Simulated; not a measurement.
# BP (F-43m): Sb_B, q = 0, part 2 of 2

How does the lattice of BP (F-43m) respond to Sb_B at charge 0, and which states lie at the filling edge? The model is a cell of 54 host atoms with 1 B taken out and 1 Sb put in.

Plane-wave PAW DFT, r2SCAN; relaxation and single points of a defect supercell.

So far: The starting structure; Relaxation, r2SCAN.

## 3. Levels and charges at this geometry

Level of this step: plane-wave PAW DFT, r2SCAN; single point of a neutral defect supercell on the structure relaxed with r2SCAN; PAW set soft_1.

This run also reports how far each state near the gap is spread, and the spin density at the nuclei.

The input, q0_M2.point/input.yaml:

```yaml
crystal:
  checkpoint: "../q0_M2.relax.run"
  host: checkpoint
basis:
  ecutwfc: 500
  xc_grid: 2
hamiltonian:
  xc: r2scan
  pseudopotentials: { kind: paw, paw: { folder: soft_1 } }
kpoints:
  mp_grid: { grid: [2, 2, 2], shift: [0.5, 0.5, 0.5] }
magnetization:
  spin_polarized: true
  initial_magnetization: 2
  spin_locking: { lock_magnetization: hard }
scf:
  occupations: { method: fixed }
  max_iter: 100
output:
  forces: true
  eigenvalues: true
  charged_corrections:
    epsilon: 9.31
    static_epsilon: 9.42
    defect_position: [0.666667, 0.333333, 0.666667]
  eigenstates: { localisation: true }
  populations: true
  efg: {}
  band_densities: [{ bands: [v1, v1] }, { bands: [c1, c1] }]
  write_density: true
  write_potential: true
  volumetric_format: npy
checkpoint:
  read: "../q0_M2.relax.run"
  write: "../q0_M2.point.run"
  compress: false
  write_wavefunctions: false
  write_every: 100000
```

Run with:

```sh
$ dft run input.yaml --threads 4 --pin off --max-ram 7536MiB --backend cpu --events-out ev --progress --plain --runs-dir out
```

Numbers of over 12 decimals in the logs are rounded to 6 here.

Log:

```text
[...]
crystal.checkpoint: the structure is that of <dir>, a `relax` run, at its step 10: its result, under r2scan at a charge of 0 e; 54 atoms read, 0 with a starting moment; crystal.structure_sha256 for this input is
Sb: output.efg is read without spin–orbit coupling, which moves field gradients at and beside such atoms by some per cent and up to a factor of two; PAW files take it under magnetization.noncollinear and magnetization.spin_orbit
[...]
Crystal: 54 atoms, lattice volume = 630.129 Å³
Basis set: ecut = 500 eV, 16049 PW (Γ), exchange–correlation on 144×144×144 points (8 copies of the dense FFT grid, shifted against one another)
Bands: 169, of which v1, the nominal top of the filled ones, is band 114 counted from 1 (113 counted from 0)
Symmetry: 1 space group operations
[...]
k-points: 4 of 8 (time reversal used)
[...]
Stability of the state it starts from, as read at its close in the collinear treatment: not read, because the mixer in use, unlike msr1, does not test its closes by its own steps (another_mixer); its run was given moments
Starting moments: Σ|m| = 2 μB on 54 of 54 sites; this step starts from the density that it was given
[...]
SCF iter   1: F=—  HF=-31085.382671 eV  |F-HF|=—  |Δ(HF+E_count)|=         —  Δρ=4.08e-7 (↑4.08e-7 ↓3.96e-7)  dr2=3.95e-9  dr2_τ=1.31e-11  dr2_m=3.40e-11  M=2.000 μB ∫|m|=2.042 μB  β_m=1.20  ethr=5.48e-12  ⟨swp⟩=3.5  Hψ=3196  notcnv=0
[...]
SCF iter   2: F=-31085.382671 eV  HF=-31085.382671 eV  |F-HF|=7.02e-10  |Δ(HF+E_count)|=  7.57e-10  Δρ=3.14e-7 (↑3.14e-7 ↓3.03e-7)  dr2=2.33e-9  dr2_τ=7.30e-12  dr2_m=6.20e-12  M=2.000 μB ∫|m|=2.042 μB  ethr=1.73e-12  ⟨swp⟩=8.0  Hψ=6252  notcnv=0
SCF 1 converged in 2 iterations: F = -31085.382671 eV  dr2 = 2.33e-9
[...]
this state was not tested for a lower state beside it, because the mixer in use, unlike msr1, does not test its closes by its own steps (another_mixer; see scf.mixing.algorithm and scf.lower_state_search)
SCF converged after 2 iterations
Magnetization: 2.0000 μB (115.0000 up, 113.0000 down)
Absolute magnetization: 2.0385 μB (∫|ρ↑−ρ↓|, with the PAW one-centre terms)
[...]
Per-site moments (μB) at R_I (Å): [(0.00761189, 0.807748), (0.010148, 0.794007), (0.00602652, 0.808033), [... 51 left out ...]
Free energy (F): -31085.382671 eV
[...]
Internal energy: -31085.382671 eV  (E = F + TS)
E sigma→0 (E₀):  -31085.382671 eV
Fermi energy:    11.421841 (↑ 11.754842, ↓ 9.512503) eV
[...]
--- Forces (eV/Å), atoms counted from 1 ---
  atom   1  B     -0.00057848     0.00032281    -0.00093823
  atom   2  P      0.00080728     0.00175389    -0.00000641
  [... 6 atoms left out ...]
  atom   9  B     -0.00089329     0.00032415     0.00004631
  [... 12 atoms left out ...]
  atom  22  P      0.00161439    -0.00264789    -0.00113228
  [... 1 atom left out ...]
  atom  24  P      0.00211325    -0.00180918     0.00021432
  atom  25  B      0.00060674     0.00051497    -0.00052748
  [... 2 atoms left out ...]
  atom  28  P     -0.00141148     0.00085008    -0.00162327
  [... 6 atoms left out ...]
  atom  35  B      0.00010399    -0.00069318     0.00073913
  [... 4 atoms left out ...]
  atom  40  P     -0.00015350     0.00037501     0.00301067
  [... 6 atoms left out ...]
  atom  47  Sb     0.00071132     0.00136342     0.00018038
  [... 3 atoms left out ...]
  atom  51  B      0.00097860    -0.00125391     0.00065268
  [... 1 atom left out ...]
  atom  53  B     -0.00027952     0.00022375    -0.00029372
  [... 1 atom left out ...]
  max |Σ_I F_I| component: 2.46e-3 eV/Å
--- PAW observables at the nuclei: V_zz in 10²¹ V/m², potentials from the cell's mean, atoms counted from 1 ---
  [... 16 lines on atoms farther from the defect left out ...]
  atom   9  B  V_zz =    -0.281937   η = 0.9412   by run symmetry: allowed
            electrostatic potential = -326.502809 V   contact ρ = 485.106681 e/Å³   contact ρ_s (e/Å³): all electrons +0.096192, valence +0.089977
  [... 24 lines on atoms farther from the defect left out ...]
  atom  22  P  V_zz =    +4.294146   η = 0.0191   by run symmetry: allowed
[...]
atom  24  P  V_zz =    +4.924214   η = 0.0127   by run symmetry: allowed
[...]
atom  25  B  V_zz =    -0.282040   η = 0.9367   by run symmetry: allowed
[...]
atom  28  P  V_zz =    +4.872297   η = 0.0185   by run symmetry: allowed
[...]
atom  35  B  V_zz =    -0.282942   η = 0.9059   by run symmetry: allowed
[...]
atom  40  P  V_zz =    +4.929126   η = 0.0118   by run symmetry: allowed
[...]
atom  47  Sb V_zz =    +2.722918   η = 0.2078   by run symmetry: allowed
[...]
atom  51  B  V_zz =    -0.282831   η = 0.9086   by run symmetry: allowed
[...]
atom  53  B  V_zz =    +0.314961   η = 0.9082   by run symmetry: allowed
[...]
--- Band table (eV; the first three rows and the last of 8) ---
[...]
[... further k-points left out ...]
--- Löwdin populations: 54 sites ---
  site symbol       q [e]    m [muB]
     0      B      3.6486     0.0220
     1      P      4.2775     0.0250
  [... 6 atoms left out ...]
     8      B      3.6688     0.0206
  [... 12 atoms left out ...]
    21      P      4.4549     0.1762
  [... 1 atom left out ...]
    23      P      4.4318     0.0952
    24      B      3.6687     0.0202
  [... 2 atoms left out ...]
    27      P      4.4365     0.1110
  [... 6 atoms left out ...]
    34      B      3.6713     0.0242
  [... 4 atoms left out ...]
    39      P      4.4314     0.0935
  [... 6 atoms left out ...]
    46     Sb     14.3284     0.1904
  [... 3 atoms left out ...]
    50      B      3.6717     0.0250
  [... 1 atom left out ...]
    52      B      3.6721     0.0297
  [... 1 atom left out ...]
  spilling = 0.009375 (of n_electrons = 228.000000)
--- Band densities, each state counted as filled ---
  window                                       electrons  max residual (eV)  cut levels
  bands: [v1, v1]                    1.000000 + 1.000000             1.7e-5           0
  bands: [c1, c1]                    1.000000 + 1.000000             2.7e-5           1
```

Run time: 39 s. Hardware: 4 threads of Intel Xeon Platinum 8488C (Sapphire Rapids), shared host; peak memory 3.1 GiB; 2.5 min of CPU time.

From eigenstates.tsv, first k-point; energies on the run's zero. The participation number counts the atoms that a state is spread over, of 54; bands count from 0.

| spin | band | energy (eV) | occupation | participation | largest share on | share |
| --- | --- | --- | --- | --- | --- | --- |
| down | 107 | 8.248 | 1.00 | 42.6 | B1 | 0.05 |
| down | 108 | 8.579 | 1.00 | 44.7 | Sb47 | 0.04 |
| down | 109 | 8.594 | 1.00 | 43.6 | P28 | 0.05 |
| down | 110 | 8.745 | 1.00 | 49.8 | Sb47 | 0.04 |
| down | 111 | 9.500 | 1.00 | 50.6 | Sb47 | 0.04 |
| down | 112 | 9.512 | 1.00 | 50.0 | Sb47 | 0.04 |
| down | 113 | 11.089 | 0.00 | 35.3 | Sb47 | 0.07 |
| down | 114 | 11.407 | 0.00 | 45.2 | Sb47 | 0.06 |
| down | 115 | 11.408 | 0.00 | 45.2 | Sb47 | 0.06 |
| down | 116 | 11.730 | 0.00 | 48.4 | P40 | 0.04 |
| down | 117 | 11.731 | 0.00 | 48.0 | P28 | 0.04 |
| up | 109 | 8.546 | 1.00 | 44.7 | P28 | 0.04 |
| up | 110 | 8.693 | 1.00 | 51.1 | Sb47 | 0.04 |
| up | 111 | 9.466 | 1.00 | 51.1 | Sb47 | 0.03 |
| up | 112 | 9.470 | 1.00 | 50.8 | Sb47 | 0.03 |
| up | 113 | 10.811 | 1.00 | 29.6 | Sb47 | 0.07 |
| up | 114 | 11.259 | 1.00 | 38.4 | Sb47 | 0.08 |
| up | 115 | 11.303 | 0.00 | 40.2 | Sb47 | 0.07 |
| up | 116 | 11.574 | 0.00 | 33.8 | Sb47 | 0.10 |
| up | 117 | 11.649 | 0.00 | 48.2 | P28 | 0.04 |
| up | 118 | 11.662 | 0.00 | 48.1 | P40 | 0.04 |
| up | 119 | 11.783 | 0.00 | 50.8 | P22 | 0.04 |

Under r2SCAN at the first k-point of a 2×2×2 shifted mesh, the highest filled state is spin up, spread over 38 of 54 atoms, and the lowest empty one, 0.17 eV below it, is spin down, spread over 35 of 54 atoms.

Valence electrons by atom (Löwdin), nearest atoms first, with the excess over far atoms of the same element, which can also hold differences between inequivalent host sites (the log counts sites from 0):

| atom | distance from the centre (Å) | electrons | excess |
| --- | --- | --- | --- |
| Sb47 | 0.02 | 14.328 | - |
| P40 | 2.33 | 4.431 | 0.145 |
| P24 | 2.33 | 4.432 | 0.146 |
| P28 | 2.34 | 4.436 | 0.150 |
| P22 | 2.39 | 4.455 | 0.169 |
| B51 | 3.26 | 3.672 | 0.028 |
| B35 | 3.26 | 3.671 | 0.028 |
| B9 | 3.26 | 3.669 | 0.026 |

The largest moments in the atoms' spheres: Sb47 0.06, P22 0.06, P28 0.04, P24 0.03, P40 0.03, B27 0.01 μB.

Isotropic hyperfine couplings from the contact spin densities (Fermi contact term with core polarisation, no dipolar part), the largest:

| atom | isotope | distance from the centre (Å) | contact spin density (e/Å³) | A (MHz) |
| --- | --- | --- | --- | --- |
| Sb47 | 121Sb | 0.02 | 22.1 | 1765.6 |
| P22 | 31P | 2.39 | 0.951 | 127.7 |
| P28 | 31P | 2.34 | 0.627 | 84.2 |
| P2 | 31P | 4.94 | 0.537 | 72.1 |
| P24 | 31P | 2.33 | 0.514 | 69.0 |
| P40 | 31P | 2.33 | 0.504 | 67.6 |
| P34 | 31P | 4.94 | 0.415 | 55.6 |
| P20 | 31P | 4.94 | 0.376 | 50.4 |
| P4 | 31P | 4.94 | 0.370 | 49.7 |
| P16 | 31P | 4.94 | 0.370 | 49.6 |

Spin density in the ac plane at fractional y = 0.333, through the centre, with atoms of B and Sb within 0.45 Å of it.

Values in units of 1e-2 e/Å³, 13 rows by 16 columns, each cell a mean:
```
 0.2  0.1  0.1  0.3  0.1  0.1  0.2  0.4  0.5  0.4  0.1  0.1  0.0  0.2  0.2  0.1
 0.1  0.1  0.2  0.7  0.8  0.2  0.3  0.7  1.1  1.0  0.7  0.4  0.3  0.6  0.8  0.2
 0.1  0.1  0.2  0.2  0.2  0.2  0.2  0.3  0.5  0.2  0.5  0.9  0.6  0.4  0.3  0.1
 0.5  0.4  0.2  0.4  0.4  0.3  0.4  0.2  1.0  1.6  0.1  1.4  1.1  0.6  0.2  0.1
 0.4  1.0  0.2  0.4  1.0  0.5  0.5  0.9  0.4  1.0 -0.4 -0.2  0.7  0.5  0.7  0.0
 0.1  0.6  0.6  0.5  0.3  0.2 -0.1  0.5  1.9  0.8  0.8  1.7  0.8  0.3  1.3  0.2
 0.2  0.4  0.3  0.4  0.2  0.1  0.2  0.3  0.5  1.5  0.6  0.4  0.6  0.5  1.1  0.3
 0.1  0.4  0.3  0.1  0.2  0.5  0.4  0.4  0.1  0.0  0.7  0.4  0.2  0.2  0.4  0.2
 0.3  0.5  0.2  0.2  0.3  0.4  0.6  0.2  0.0  0.3  0.5  0.3  0.2  0.3  0.1  0.1
 0.1  0.4  0.3  0.6  0.6  0.3  0.2  0.3  0.3  0.4  1.0  0.6  0.1  0.6  0.8  0.1
 0.0  0.1  0.2  0.5  0.4  0.2  0.1  0.2  0.5  0.5  0.2  0.3  0.2  0.2  0.5  0.2
 0.1  0.1  0.1  0.2  0.4  0.3  0.4  0.4  0.4  0.7  0.7  0.3  0.2  0.1  0.1  0.1
 0.4  0.2  0.0  0.0  0.2  0.3  0.2  0.2  0.2  0.2  0.6  0.6  0.2  0.1  0.1  0.2
```
Columns run along a (9.6 Å), rows up along c (9.6 Å). Atoms in or near the plane, at fractional coordinates: B at (0.00, 0.00), B at (0.00, 0.33), B at (0.00, 0.67), B at (0.33, 0.01), B at (0.33, 0.33), B at (0.33, 0.67), B at (0.67, 0.00), B at (0.67, 0.33), Sb at (0.67, 0.67).

Valence density in the ac plane at fractional y = 0.333, through the centre, with atoms of B and Sb within 0.45 Å of it. It is the smooth field of the valence electrons, not physical close to the nuclei.

Ten steps, logarithmic in the rise over the least value, from '_' (0 e/Å³) to '@' (12 e/Å³), each cell a mean:
```
----------------==----------------==----==----------==
------------------------------------------------------
::::::::----------::::::::::------::::::::::----------
::..__..::--------::..__....::----::....__..::--------
::..____..::------::______..::------::..____..::------
--..______..------::..______::--++++==::______..::----
----........::------::..__..::==##%%##++::..__..::----
------::::::----------::....::==##@@@@%%++::....::----
----==--------====--------::::--++%%@@@@**--::::::--==
----------------------------------++####++------------
--::::::----------::::::------------------------------
::......::--------::....::::------::........::::------
::..____..::------::..____..::----::..________..::----
--::______..::------..____..::------::..______..::----
----....__..::------::........::------::..____..::----
------::::::::----------::::::------------::::::::----
----==--------------------------====----------------==
--------------------------------====------------------
::::::------------::::::::------------::::::----------
::......::--------::......::--------::......::--------
::..____..::------::..____..::------::..____..::------
::..______..--==----..______..----==--..______..::----
--::..____..::--==----::....::::--==----..____..::----
------::::::--------------::::------------::::::::----
```
Columns run along a (9.6 Å), rows up along c (9.6 Å). Atoms in or near the plane, at fractional coordinates: B at (0.00, 0.00), B at (0.00, 0.33), B at (0.00, 0.67), B at (0.33, 0.01), B at (0.33, 0.33), B at (0.33, 0.67), B at (0.67, 0.00), B at (0.67, 0.33), Sb at (0.67, 0.67).

Electrostatic potential energy in the ac plane at fractional y = 0.333, through the centre, with atoms of B and Sb within 0.45 Å of it. With pseudopotentials it is smooth inside the atoms' cores, unlike the true potential.

Ten even steps from '_' (-32 eV) to '@' (12 eV), each cell a mean:
```
____**%%########::__..**##**++####--__..++%%########::
++==##%%**--==**##**++##%%**==++##%%**++##%%**--==**##
@@@@@@%%##--..==##@@@@@@@@%%****##%%@@@@@@@@##--..==##
@@@@@@@@%%**====##@@@@@@@@@@%%##%%%%@@@@@@@@%%**====##
@@@@@@@@@@@@%%##%%@@@@@@@@@@%%######%%@@@@@@@@@@%%##%%
%%@@@@@@@@@@%%####%%@@@@@@@@##==::::==##@@@@@@@@%%####
::**@@@@@@@@##--..--##@@@@@@##--______::##@@@@@@%%++..
__::##@@@@@@%%--____--%%@@@@%%==________--##@@@@%%++__
____++%%######**::__..##%%%%%%##::______..**%%%%%%##--
++==**%%**--==**##++++##%%####%%**--..__..++%%##**####
%%%%@@%%##--..==##%%%%%%%%**++**%%##**==++##%%##++==**
%%@@@@@@%%**====##@@@@@@%%##++++##%%@@%%%%%%@@%%**++++
%%@@@@@@@@@@%%##%%@@@@@@@@@@####%%%%@@@@@@@@@@@@%%####
%%@@@@@@@@@@%%####%%@@@@@@@@@@%%####%%@@@@@@@@@@@@%%##
--##@@@@@@@@%%==..--##@@@@@@@@%%==::==##@@@@@@@@%%++::
__::##@@@@@@%%==____::%%@@@@@@%%==____--%%@@@@@@%%++__
____++%%########::____**%%######**::____**%%########::
====**%%**--==**##++==##%%**--==**##====**%%**--==**##
%%%%%%%%##--..==##%%%%@@%%##--..==##%%%%%%%%##--::==##
@@@@@@@@%%**====##@@@@@@@@%%**====##@@@@@@@@%%**====##
@@@@@@@@@@@@%%##%%@@@@@@@@@@@@%%##%%@@@@@@@@@@@@%%##%%
%%@@@@@@@@@@%%####%%@@@@@@@@@@%%##**%%@@@@@@@@@@%%####
--##@@@@@@@@##--..--##@@@@@@@@%%==..::**@@@@@@@@%%==..
__::##@@@@@@%%--____::%%%%%%%%%%==____::##@@@@@@%%==__
```
Columns run along a (9.6 Å; values clipped at the 3rd and 97th percentile), rows up along c (9.6 Å). Atoms in or near the plane, at fractional coordinates: B at (0.00, 0.00), B at (0.00, 0.33), B at (0.00, 0.67), B at (0.33, 0.01), B at (0.33, 0.33), B at (0.33, 0.67), B at (0.67, 0.00), B at (0.67, 0.33), Sb at (0.67, 0.67).

From the caveats of place-levels on the r2SCAN run of this state at a 2×2×2 shifted mesh, each cut to its opening words:

- charge 0 (2 μB): its moments are held at its close (magnetization.spin_locking), by a field of 0.298 eV a Bohr magneton, and its energy and levels are of the state that this [...]
- charge 0 (2 μB): filled levels lie above empty ones at the fixed electron count
- charge 0 (2 μB): flagged: stability check not made

## 4. Summary of results

```json
{
 "charge": "0",
 "total moment": "2.00 μB, locked in the input",
 "energy over the lowest state of this charge, uncorrected": "0.62 eV",
 "energy gained in the first finished relaxation of this state as set up": "13.22 eV, from the randomly displaced start",
 "largest displacement from the ideal sites": "0.43 Å",
 "neighbours of Sb47": "P 2.34, P 2.34, P 2.35, P 2.37, B 3.25, B 3.25, B 3.25, B 3.26, B 3.26, B 3.26, B 3.26, B 3.26, B 3.26, B 3.28 Å",
 "move of Sb47 off its site": "0.02 Å",
 "highest filled state at the first k-point": "spin up, spread over 38 of 54 atoms",
 "lowest empty state at the first k-point": "0.17 eV below it, spin down, spread over 35 of 54 atoms"
}
```

At charge 0 the cell relaxes by 13.22 eV from its start (a figure that depends in part on that start) in its first finished relaxation; after the last one (r2SCAN) atoms stand up to 0.43 Å from the ideal sites; at the first k-point the highest filled state is spread over 38 of 54 atoms and the lowest empty one lies 0.17 eV below it. place-levels (r2SCAN) holds charge 0 at 0 μB (lowest) and 2 μB (0.62 eV over the lowest), and puts (+1/0) at 1.08 eV and (0/−1) at 1.53 eV (with band filling) above the valence top, with a gap of 1.41 eV. Another run of this charge, with another spin or start, lies 0.62 eV lower under r2SCAN at a 2×2×2 shifted mesh, so this is not the ground state. The energy fell by 13.224 eV from the randomly displaced start; against the sites as typed, P22 ends farthest off, by 0.43 Å, once the mean shift is taken out. Under r2SCAN the spin or a carrier reads as spread out; as far as it is, those hyperfine couplings shrink as the cell grows and aren't those of a centre alone. What this leaves open: r2SCAN makes the gap too small and tends to spread out bound carriers; spin–orbit coupling, which can matter with heavy atoms, is left out.

[Logs are printed without paths, hosts, clocks, repeated set-up lines and the standing remarks that a program may print on its own settings, such as how far it seeks lower states.]

[Hosts, paths, dates, database ids (printed as entryN), source tags and the programs' standing remarks are cut or masked in the printed files.]

[A defect's name tells the site on which it was built; relaxed atoms can leave that site.]

[For some hosts the program warned that the k-mesh of the response run may be too coarse for force constants and the static dielectric constant; such warnings are not shown here.]
